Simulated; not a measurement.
# B2O3 (Cmc2_1): V_O (site 1), q = +1, part 4 of 4

How does the lattice of B2O3 (Cmc2_1) respond to V_O (site 1) at charge +1, and which states lie at the filling edge? The model is a cell of 40 host atoms with 1 O taken out.

Plane-wave PAW DFT, PBEsol and PBE0 form with 0.329 exact exchange; relaxation and single points of a defect supercell at fixed charge in a uniform background.

So far. Step 4 (Single point on the relaxed structure): Under PBEsol at one point at (¼, ¼, ¼), the highest filled state is spin up, spread over 5 of 39 atoms, and the lowest empty one, 1.52 eV above it, is spin down, spread over 5 of 39 atoms. Step 7 (Single point): Against step 6 (now k-mesh 3×3×3), the free energy moves by -0.1 meV an atom.

## (8) Single point on the relaxed structure, PBE0 form with 0.329 exact exchange

Level of this step: plane-wave PAW DFT, PBE0 form with 0.329 exact exchange; single point of a supercell at fixed charge in a uniform background.

Exact exchange opens the gap and lessens the self-interaction that spreads bound carriers; this run is a single point, since a relaxation would cost many times more. This run also reports how far each state near the gap is spread, and the spin density at the nuclei.

The sampling is now the zone centre alone.

File qp1_M1.hyb/input.yaml:

```yaml
crystal:
  checkpoint: "../qp1_M1.relax.run"
  host: checkpoint
total_charge: 1
basis:
  ecutwfc: 420
  xc_grid: 2
hamiltonian:
  xc: { preset: pbe0, exx: 0.329 }
kpoints:
  mp_grid: { grid: [1, 1, 1] }
magnetization:
  spin_polarized: true
  initial_magnetization: 1
  spin_locking: { lock_magnetization: hard }
scf:
  occupations: { method: fixed }
  max_iter: 100
output:
  forces: true
  charged_corrections:
    epsilon: [3.12, 2.97, 3.02]
    static_epsilon: [6.32, 6.24, 6.26]
    defect_position: [0.622402, 0.377588, 0.622412]
  eigenvalues: true
  eigenstates: { localisation: true }
  populations: true
  efg: {}
  write_density: true
  write_potential: true
  volumetric_format: npy
checkpoint:
  read: "../qp1_M1.relax.run"
  write: "../qp1_M1.hyb.run"
  compress: false
  write_wavefunctions: false
  write_every: 100000
```

Command:

```sh
dft run input.yaml --threads 4 --pin off --max-ram 9420MiB --backend cpu --events-out ev --progress --plain --runs-dir out
```

Numbers of over 12 decimals in the logs are rounded to 6 here.

Output:

```text
[...]
Warning: checkpoint.read: hamiltonian.xc differs: saved pbesol, current {"exchange":"pbe","correlation":"pbe","exx":{"coeff":0.329,"omega":null}}; the SCF iterates under this deck's functional from the saved state
[...]
davidson cushion auto → on  (no smearing: the cushion is to keep the highest requested band from converging to the state above it; pin scf.eigensolver.cushion to override)
Crystal: 39 atoms, lattice volume = 299.248 Å³
Basis set: ecut = 420 eV, 5865 PW (Γ), exchange–correlation on 90×120×128 points (8 copies of the dense FFT grid, shifted against one another)
Bands: 132, of which v1, the nominal top of the filled ones, is band 93 counted from 1 (92 counted from 0)
Symmetry: 1 space group operations
[...]
k-points: 1
[...]
atom  37  O  V_zz =   -12.495736   η = 0.1688   by run symmetry: allowed
[...]
--- Band table (eV) ---
[...]
--- Löwdin populations: 39 sites ---
  site symbol       q [e]    m [muB]
     0      B      2.3045     0.0024
     1      B      2.3003    -0.0004
     2      B      2.3041     0.0005
  [... 4 atoms left out ...]
     7      B      2.4147     0.3923
  [... 1 atom left out ...]
     9      B      2.4136     0.3899
  [... 4 atoms left out ...]
    14      B      2.3041     0.0005
  [... 9 atoms left out ...]
    24      O      6.3250     0.0240
  [... 2 atoms left out ...]
    27      O      6.3280     0.0223
  [... 1 atom left out ...]
    29      O      6.3257     0.0248
  [... 3 atoms left out ...]
    33      O      6.3280     0.0223
    34      O      6.3256     0.0247
  [... 1 atom left out ...]
    36      O      6.3249     0.0240
  [... 2 atoms left out ...]
  spilling = 0.007608 (of n_electrons = 185.000000)
[key lines of the parts left out:]
Magnetization: 1.0000 μB (93.0000 up, 92.0000 down)
Free energy (F): -15587.686122 eV
Fermi energy:    6.510342 (↑ 6.510342, ↓ 3.026641) eV
```

Wall time 39 s (4 threads of Arm Neoverse V1, shared host); peak memory 0.85 GiB; 2.4 min of CPU time.

Under PBE0 form with 0.329 exact exchange at the zone centre alone the largest force component on this structure is 0.26 eV/Å, so it isn't at rest in these settings.

Under PBE0 form with 0.329 exact exchange at the zone centre alone, the highest filled state is spin up, spread over 5 of 39 atoms, and the lowest empty one, 4.33 eV above it, is spin down, spread over 5 of 39 atoms.

The largest moments in the atoms' spheres: B8 0.07, B10 0.07, O30 0.02, O25 0.02, O35 0.02, O37 0.02 μB.

Contact couplings A = (2/3) μ0 ge μB gN μN ρs / (2S h), for each element's most abundant magnetic isotope:

```csv
atom,isotope,distance from the centre (Å),contact spin density (e/Å³),A (MHz)
B8,11B,1.56,0.704,149.7
B10,11B,1.55,0.696,148.0
O34,17O,2.40,0.574,-51.5
O28,17O,2.40,0.572,-51.4
O25,17O,2.43,0.393,-35.3
```

Spin density in the bc plane at fractional x = 0.622, through the centre, with atoms of B and O within 0.45 Å of it.

Ten even steps from '0' (0.00 e/Å³) to '9' (0.27 e/Å³), each cell a mean:
```
0000000000000000000000000
0000000000000000000000000
0000000000000000000000000
0000000000000000000000000
0000000000021000000000000
0000011110013000000000000
0000011222101100000000000
0000022333210000000000000
0000014543331000000000000
0000003775432100000000000
0000001597433210000000000
0000001148532210000000000
0000000102432110000000000
0000000000011100000000000
0000000000000000000000000
0000000000000000000000000
0000000000000100000000000
0000000000000000000000000
0000000000000000000000000
0000000000000000000000000
0000000000000000000000000
0000000000000000000000000
0000000000000000000000000
0000000000000000000000000
```
Columns run along b (8.9 Å), rows up along c (9.1 Å). Atoms in or near the plane, at fractional coordinates: B at (0.88, 0.28), B at (0.87, 0.79), B at (0.30, 0.03), B at (0.30, 0.52), O at (0.87, 0.13), O at (0.87, 0.63), O at (0.38, 0.12), O at (0.50, 0.29), O at (0.50, 0.78).

From the caveats of place-levels on the PBE0 form with 0.329 exact exchange run of this state at the zone centre alone, each cut to its opening words:

- charge +1 (1 μB): how wide its charge is, is not read beside other atoms or cores, and a band state would take no correction
- charge +1 (1 μB): its only k-point is the zone centre, where a defect's energies can be off by tenths of an eV or more
- charge +1 (1 μB): the far atoms show a dipole or second moment of the defect's charge, for which the correction takes or leaves out 0.058 eV: further moments aren't read, and [...]
- charge +1 (1 μB): its sublattices stand up to 0.0372 Å off the host's, which by the two runs' forces adds about -0.03 eV to its energy against the host's, and moves the band [...]
- charge +1 (1 μB): its displacements don't fall off away from the defect: farther atoms stand 0.03 Å off the host's places
- charge +1 (1 μB): flagged: stability check not made

## (9) Outcome

| Quantity | Value |
| --- | --- |
| charge | +1 |
| total moment | 1.00 μB, locked in the input |
| energy gained in the first finished relaxation of this state as set up | 2.30 eV, from the randomly displaced start |
| largest displacement from the ideal sites (PBEsol) | 0.18 Å |
| atoms nearest to the centre (PBEsol) | B 1.55, B 1.56, O 2.28, O 2.29, O 2.40, O 2.40, O 2.42, O 2.43 Å |
| largest moment in an atom's sphere (PBEsol, zone centre alone, ideal sites) | 0.08 μB on B10, 1.4 Å from the centre; 1 other comes within a tenth of that |
| highest filled state at the first k-point (PBEsol, one point at (¼, ¼, ¼)) | spin up, spread over 5 of 39 atoms |
| lowest empty state at the first k-point (PBEsol, one point at (¼, ¼, ¼)) | 1.52 eV above it, spin down, spread over 5 of 39 atoms |
| largest moment in an atom's sphere (PBEsol, one point at (¼, ¼, ¼)) | 0.07 μB on B8, 1.6 Å from the centre; 1 other comes within a tenth of that |
| largest contact hyperfine coupling (PBEsol, one point at (¼, ¼, ¼)) | 155 MHz (11B, B8) |
| largest moment in an atom's sphere (PBEsol, 2×2×2 shifted mesh) | 0.07 μB on B8, 1.6 Å from the centre; 1 other comes within a tenth of that |
| largest moment in an atom's sphere (PBEsol, 2×2×2 Γ-centred mesh) | 0.07 μB on B8, 1.6 Å from the centre; 1 other comes within a tenth of that |
| largest moment in an atom's sphere (PBEsol, 3×3×3 Γ-centred mesh) | 0.07 μB on B8, 1.6 Å from the centre; 1 other comes within a tenth of that |
| highest filled state at the first k-point (PBE0 form with 0.329 exact exchange, zone centre alone) | spin up, spread over 5 of 39 atoms |
| lowest empty state at the first k-point (PBE0 form with 0.329 exact exchange, zone centre alone) | 4.33 eV above it, spin down, spread over 5 of 39 atoms |
| largest moment in an atom's sphere (PBE0 form with 0.329 exact exchange, zone centre alone) | 0.07 μB on B8, 1.6 Å from the centre; 1 other comes within a tenth of that |

In words: At charge +1 the cell relaxes by 2.30 eV from its start (a figure that depends in part on that start) in its first finished relaxation; after the last one (PBEsol) atoms stand up to 0.18 Å from the ideal sites; at the first k-point (PBEsol, one point at (¼, ¼, ¼)) the highest filled state is spread over 5 of 39 atoms and the lowest empty one lies 1.52 eV above it. place-levels (PBE0 form with 0.329 exact exchange) holds charge +1 at 1 μB, and puts (+2/+1) at 5.31 eV (no change of the lowest state) and (+1/0) at 4.14 eV (no change of the lowest state) above the valence top, with a gap of 12.25 eV. Counted from the ideal sites, the relaxation gains 1.00 eV. Under PBEsol, the energy fell by 2.297 eV from the randomly displaced start; against the sites as typed, B10 ends farthest off, by 0.18 Å, once the mean shift is taken out. Under PBEsol at one point at (¼, ¼, ¼) the largest force component on this structure is 0.11 eV/Å, so it isn't at rest in these settings. Keep in mind (PBEsol results): one k-point off the zone centre stands for the whole zone; the images are only 6.2 Å apart; PBEsol makes the gap too small and tends to spread out bound carriers; force components of up to 0.11 eV/Å remain in a run at the final settings.

[Logs are printed without paths, hosts, clocks, repeated set-up lines and the standing remarks that a program may print on its own settings, such as how far it seeks lower states.]

[Hosts, paths, dates, database ids (printed as entryN), source tags and the programs' standing remarks are cut or masked in the printed files.]

[A defect's name tells the site on which it was built; relaxed atoms can leave that site.]

[For some hosts the program warned that the k-mesh of the response run may be too coarse for force constants and the static dielectric constant; such warnings are not shown here.]
